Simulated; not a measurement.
# The substitutional impurity Sr_Al in AlN (F-43m) at charge +1, part 2 of 2

One charge state (+1) of a substitutional impurity in AlN (F-43m), run in a cell of 54 host atoms with 1 Al taken out and 1 Sr put in.

Plane-wave PAW DFT, r2SCAN; relaxation and single points of a defect supercell at fixed charge in a uniform background.

So far: Set-up; Relaxation, r2SCAN.

### 3. Single point

Level of this step: plane-wave PAW DFT, r2SCAN; single point of a charged defect supercell on the structure relaxed with r2SCAN; PAW set soft_1.

Defect states can disperse in a cell of this size, so the energy is taken again at a 2×2×2 shifted mesh, on the relaxed structure. This run also reports how far each state near the gap is spread, and the spin density at the nuclei.

The sampling is now a 2×2×2 shifted mesh.

The input, qp1_M2.point/input.yaml:

```yaml
crystal:
  checkpoint: "../qp1_M2.relax.run"
  host: checkpoint
total_charge: 1
basis:
  ecutwfc: 500
  xc_grid: 2
hamiltonian:
  xc: r2scan
  pseudopotentials: { kind: paw, paw: { folder: soft_1 } }
kpoints:
  mp_grid: { grid: [2, 2, 2], shift: [0.5, 0.5, 0.5] }
magnetization:
  spin_polarized: true
  initial_magnetization: 2
  spin_locking: { lock_magnetization: hard }
scf:
  occupations: { method: fermi_dirac, width: 0.01 }
  max_iter: 80
output:
  forces: true
  eigenvalues: true
  charged_corrections:
    epsilon: 4.64
    static_epsilon: 8.51
    defect_position: [0.333333, 0.666667, 0.666667]
  eigenstates: { localisation: true }
  populations: true
  efg: {}
checkpoint:
  read: "../qp1_M2.relax.run"
  write: "../qp1_M2.point.run"
  compress: false
  write_wavefunctions: false
  write_every: 100000
```

Started as:

```bash
$ dft run input.yaml --threads 4 --pin off --max-ram 7536MiB --backend cpu --events-out ev --progress --plain --runs-dir out
```

Numbers of over 12 decimals in the logs are rounded to 6 here.

Log:

```text
[...]
crystal.checkpoint: the structure is that of <dir>, a `relax` run, at its step 14: its result, under r2scan at a charge of 1 e; 54 atoms read, 0 with a starting moment; crystal.structure_sha256 for this input is
Sr: output.efg is read without spin–orbit coupling, which moves field gradients at and beside such atoms by some per cent and up to a factor of two; PAW files take it under magnetization.noncollinear and magnetization.spin_orbit
[...]
Crystal: 54 atoms, lattice volume = 563.102 Å³
Basis set: ecut = 500 eV, 14331 PW (Γ), exchange–correlation on 144×144×144 points (8 copies of the dense FFT grid, shifted against one another)
Bands: 166, of which v1, the nominal top of the filled ones, is band 111 counted from 1 (110 counted from 0)
Symmetry: 1 space group operations
[...]
k-points: 4 of 8 (time reversal used)
[...]
Stability of the state it starts from, as read at its close in the collinear treatment: not read, because the mixer in use, unlike msr1, does not test its closes by its own steps (another_mixer); its run was given moments
Starting moments: Σ|m| = 2 μB on 54 of 54 sites; this step starts from the density that it was given
[...]
SCF iter  10: F=-28083.770570 eV  HF=-28083.770570 eV  |F-HF|=1.07e-8  |Δ(HF+E_count)|=   1.14e-8  Δρ=1.64e-6 (↑1.52e-6 ↓1.64e-6)  dr2=4.75e-8  dr2_τ=5.05e-10  dr2_m=9.91e-10  M=2.000 μB ∫|m|=2.236 μB  ethr=4.50e-11  ⟨swp⟩=10.8  Hψ=5565  notcnv=0
SCF 1 converged in 10 iterations: F = -28083.770570 eV  dr2 = 4.75e-8
[...]
this state was not tested for a lower state beside it, because the mixer in use, unlike msr1, does not test its closes by its own steps (another_mixer; see scf.mixing.algorithm and scf.lower_state_search)
SCF converged after 10 iterations
Magnetization: 2.0000 μB (112.0000 up, 110.0000 down)
Absolute magnetization: 2.2380 μB (∫|ρ↑−ρ↓|, with the PAW one-centre terms)
[...]
Per-site moments (μB) at R_I (Å): [(-2.5559692645040645e-5, 0.779357), (-0.000261508, 0.778890), (5.648678838539537e-6, 0.778898), [... 51 left out ...]
Free energy (F): -28083.770570 eV
[...]
Internal energy: -28083.770570 eV  (E = F + TS)
E sigma→0 (E₀):  -28083.770570 eV
Fermi energy:    7.997503 (↑ 9.445658, ↓ 7.997503) eV
[...]
--- Forces (eV/Å), atoms counted from 1 ---
  atom   1  Al     0.02729044     0.04888625     0.05161773
  atom   2  N     -0.03727280    -0.04210061    -0.04544975
  [... 2 atoms left out ...]
  atom   5  Al     0.02499923     0.04958845     0.01487279
  [... 12 atoms left out ...]
  atom  18  N     -0.12264741    -0.03126543    -0.03363239
  [... 2 atoms left out ...]
  atom  21  Al     0.02331427     0.04621806     0.02778414
  [... 1 atom left out ...]
  atom  23  Al     0.07803946    -0.01160932     0.07635249
  [... 6 atoms left out ...]
  atom  30  N     -0.02872752    -0.12501777    -0.02878864
  atom  31  Al     0.07268072     0.06950481    -0.00880896
  [... 2 atoms left out ...]
  atom  34  N     -0.03816114    -0.03702995    -0.11761755
  atom  35  Sr     0.15922853     0.14613214     0.14043893
  atom  36  N     -0.05462014    -0.04989485    -0.05913180
  [... 16 atoms left out ...]
  atom  53  Al    -0.00924522     0.07585373     0.08074196
  [... 1 atom left out ...]
  max |Σ_I F_I| component: 4.44e-2 eV/Å
--- PAW observables at the nuclei: V_zz in 10²¹ V/m², potentials from the cell's mean, atoms counted from 1 ---
  [... 8 lines on atoms farther from the defect left out ...]
  atom   5  Al V_zz =    -1.400517   η = 0.7681   by run symmetry: allowed
            electrostatic potential = -1231.441033 V   contact ρ = 10108.335000 e/Å³   contact ρ_s (e/Å³): all electrons -0.110986, valence -0.108945
  [... 24 lines on atoms farther from the defect left out ...]
  atom  18  N  V_zz =    +4.048103   η = 0.0339   by run symmetry: allowed
[...]
atom  21  Al V_zz =    -1.401130   η = 0.7495   by run symmetry: allowed
[...]
atom  23  Al V_zz =    -1.184718   η = 0.7019   by run symmetry: allowed
[...]
atom  30  N  V_zz =    +4.021103   η = 0.0345   by run symmetry: allowed
[...]
atom  31  Al V_zz =    -1.178746   η = 0.7112   by run symmetry: allowed
[...]
atom  34  N  V_zz =    +3.995018   η = 0.0349   by run symmetry: allowed
[...]
atom  35  Sr V_zz =    -0.705610   η = 0.1063   by run symmetry: allowed
[...]
atom  36  N  V_zz =    -2.195321   η = 0.0015   by run symmetry: allowed
[...]
atom  53  Al V_zz =    -1.186840   η = 0.7003   by run symmetry: allowed
[...]
--- Charged-cell corrections in eV (Makov–Payne, q = +1.000 e, ε = 4.640 of the electrons, 8.510 with the ions) ---
[...]
E_corr1          = +0.542727  (monopole, q²α_M/2εL)
  F Makov-Payne    = n/a  (the rows are of the electrons' constant alone; dft place-levels tells what screens the charge)
[...]
--- Band table (eV; the first three rows and the last of 8) ---
[...]
[... further k-points left out ...]
--- Löwdin populations: 54 sites ---
  site symbol       q [e]    m [muB]
     0     Al      1.8756    -0.0000
     1      N      6.0373    -0.0003
  [... 2 atoms left out ...]
     4     Al      1.9123    -0.0190
  [... 12 atoms left out ...]
    17      N      5.9596     0.5317
  [... 2 atoms left out ...]
    20     Al      1.9122    -0.0190
  [... 1 atom left out ...]
    22     Al      1.9079    -0.0010
  [... 6 atoms left out ...]
    29      N      5.9604     0.5302
    30     Al      1.9079    -0.0010
  [... 2 atoms left out ...]
    33      N      5.9614     0.5284
    34     Sr      8.0252     0.0438
    35      N      6.1607     0.0331
  [... 16 atoms left out ...]
    52     Al      1.9080    -0.0010
  [... 1 atom left out ...]
  spilling = 0.008666 (of n_electrons = 222.000000)
```

Run time: 100 s. Hardware: 4 threads of Arm Neoverse V2, shared host; peak memory 3 GiB; 6.2 min of CPU time.

The column dr2 measures how far the density is from self-consistency, as an energy; F and HF (Harris–Foulkes) agree once it is small.

Under r2SCAN at a 2×2×2 shifted mesh the largest force component on this structure is 0.16 eV/Å, so it isn't at rest in these settings.

From eigenstates.tsv, first k-point; energies on the run's zero. The participation number counts the atoms that a state is spread over, of 54; bands count from 0.

```csv
spin,band,energy (eV),occupation,participation,largest share on,share
down,104,6.729,1.00,23.7,N36,0.09
down,105,6.779,1.00,7.8,N36,0.19
down,106,6.781,1.00,16.8,N42,0.12
down,107,6.941,1.00,22.6,N36,0.08
down,108,6.942,1.00,22.6,N36,0.08
down,109,7.618,1.00,4.9,N36,0.42
down,110,8.358,0.00,4.8,N34,0.37
down,111,8.361,0.00,4.8,N18,0.39
down,112,12.108,0.00,48.1,Al9,0.04
down,113,12.200,0.00,47.9,Al9,0.04
down,114,12.200,0.00,47.9,Al9,0.04
up,106,6.673,1.00,19.1,N40,0.11
up,107,6.869,1.00,23.3,N18,0.08
up,108,6.870,1.00,23.3,N34,0.09
up,109,7.036,1.00,16.0,N18,0.15
up,110,7.038,1.00,15.9,N34,0.18
up,111,7.377,1.00,3.0,N36,0.57
up,112,12.071,0.00,47.0,Al9,0.04
up,113,12.181,0.00,47.7,Al9,0.04
up,114,12.181,0.00,47.7,Al9,0.04
up,115,12.276,0.00,52.8,N8,0.02
up,116,12.916,0.00,38.2,Sr35,0.07
```

Under r2SCAN at the first k-point of a 2×2×2 shifted mesh, the highest filled state is spin down, spread over 5 of 54 atoms, and the lowest empty one, 0.74 eV above it, is spin down, spread over 5 of 54 atoms.

Valence electrons by atom (Löwdin), nearest atoms first, with the excess over far atoms of the same element, which can also hold differences between inequivalent host sites (the log counts sites from 0):

```csv
atom,distance from the centre (Å),electrons,excess
Sr35,0.26,8.025,-
N36,2.03,6.161,0.125
N18,2.32,5.960,-0.076
N34,2.32,5.961,-0.074
N30,2.34,5.960,-0.075
Al23,3.07,1.908,0.037
Al31,3.08,1.908,0.037
Al53,3.08,1.908,0.037
```

The largest moments in the atoms' spheres: N18 0.37, N30 0.37, N34 0.37, N50 0.10, N42 0.10, N20 0.10 μB.

Isotropic hyperfine couplings from the contact spin densities (Fermi contact term with core polarisation, no dipolar part), the largest:

```csv
atom,isotope,distance from the centre (Å),contact spin density (e/Å³),A (MHz)
Sr35,87Sr,0.26,1.88,-27.1
N18,14N,2.32,0.553,13.2
N30,14N,2.34,0.553,13.2
N34,14N,2.32,0.549,13.1
Al13,27Al,3.17,-0.111,-9.6
Al5,27Al,3.16,-0.111,-9.6
Al25,27Al,3.18,-0.111,-9.6
Al47,27Al,3.19,-0.111,-9.6
Al51,27Al,3.18,-0.110,-9.5
Al21,27Al,3.16,-0.110,-9.5
```

From the caveats of place-levels on the r2SCAN run of this state at a 2×2×2 shifted mesh, each cut to its opening words:

- charge +1 (2 μB): it parts from the run at its places by a charge that spreads by about 1.4 Å along one vector (1.3 Å or more is wide), by its potential at epsilon 4.64, taken [...]
- charge +1 (2 μB): its alignment with the host at atomic sites is doubtful: the mean over the far sites moves by +0.0701 eV from their farther parts to their nearer, more than [...]
- charge +1 (2 μB): flagged: stability check not made

### 4. Outcome

| Item | Value |
| --- | --- |
| charge | +1 |
| total moment | 2.00 μB, locked in the input |
| energy gained in the first finished relaxation of this state as set up | 8.86 eV, from the randomly displaced start |
| largest displacement from the ideal sites | 0.44 Å |
| neighbours of Sr35 | N 2.26, N 2.26, N 2.26, N 2.29, Al 3.00, Al 3.00, Al 3.00 Å |
| correction by place-levels, image charge and alignment (r2SCAN) | 0.58 eV |
| move of Sr35 off its site | 0.26 Å |
| highest filled state at the first k-point | spin down, spread over 5 of 54 atoms |
| lowest empty state at the first k-point | 0.74 eV above it, spin down, spread over 5 of 54 atoms |
| largest moment in an atom's sphere | 0.37 μB on N18; 2 others come within a tenth of that |

**Reading.** At charge +1 the cell relaxes by 8.86 eV from its start (a figure that depends in part on that start) in its first finished relaxation; after the last one (r2SCAN) atoms stand up to 0.44 Å from the ideal sites; at the first k-point the highest filled state is spread over 5 of 54 atoms and the lowest empty one lies 0.74 eV above it. place-levels (r2SCAN) holds charge +1 at 2 μB (lowest) and 0 μB (0.66 eV over the lowest), and puts (+1/0) at 0.78 eV above the valence top, with a gap of 3.92 eV. The energy fell by 8.856 eV from the randomly displaced start; against the sites as typed, N30 ends farthest off, by 0.44 Å, once the mean shift is taken out. Against a neutral run at the same places, place-levels reads the difference in charge as wide (1.44 Å where it is widest against the cell, wide from 1.31 Å); the carrier so read can be that of either run. Limits: r2SCAN makes the gap too small and tends to spread out bound carriers; force components of up to 0.16 eV/Å remain in a run at the final settings.

[Logs are printed without paths, hosts, clocks, repeated set-up lines and the standing remarks that a program may print on its own settings, such as how far it seeks lower states.]

[Hosts, paths, dates, database ids (printed as entryN), source tags and the programs' standing remarks are cut or masked in the printed files.]

[A defect's name tells the site on which it was built; relaxed atoms can leave that site.]

[For some hosts the program warned that the k-mesh of the response run may be too coarse for force constants and the static dielectric constant; such warnings are not shown here.]
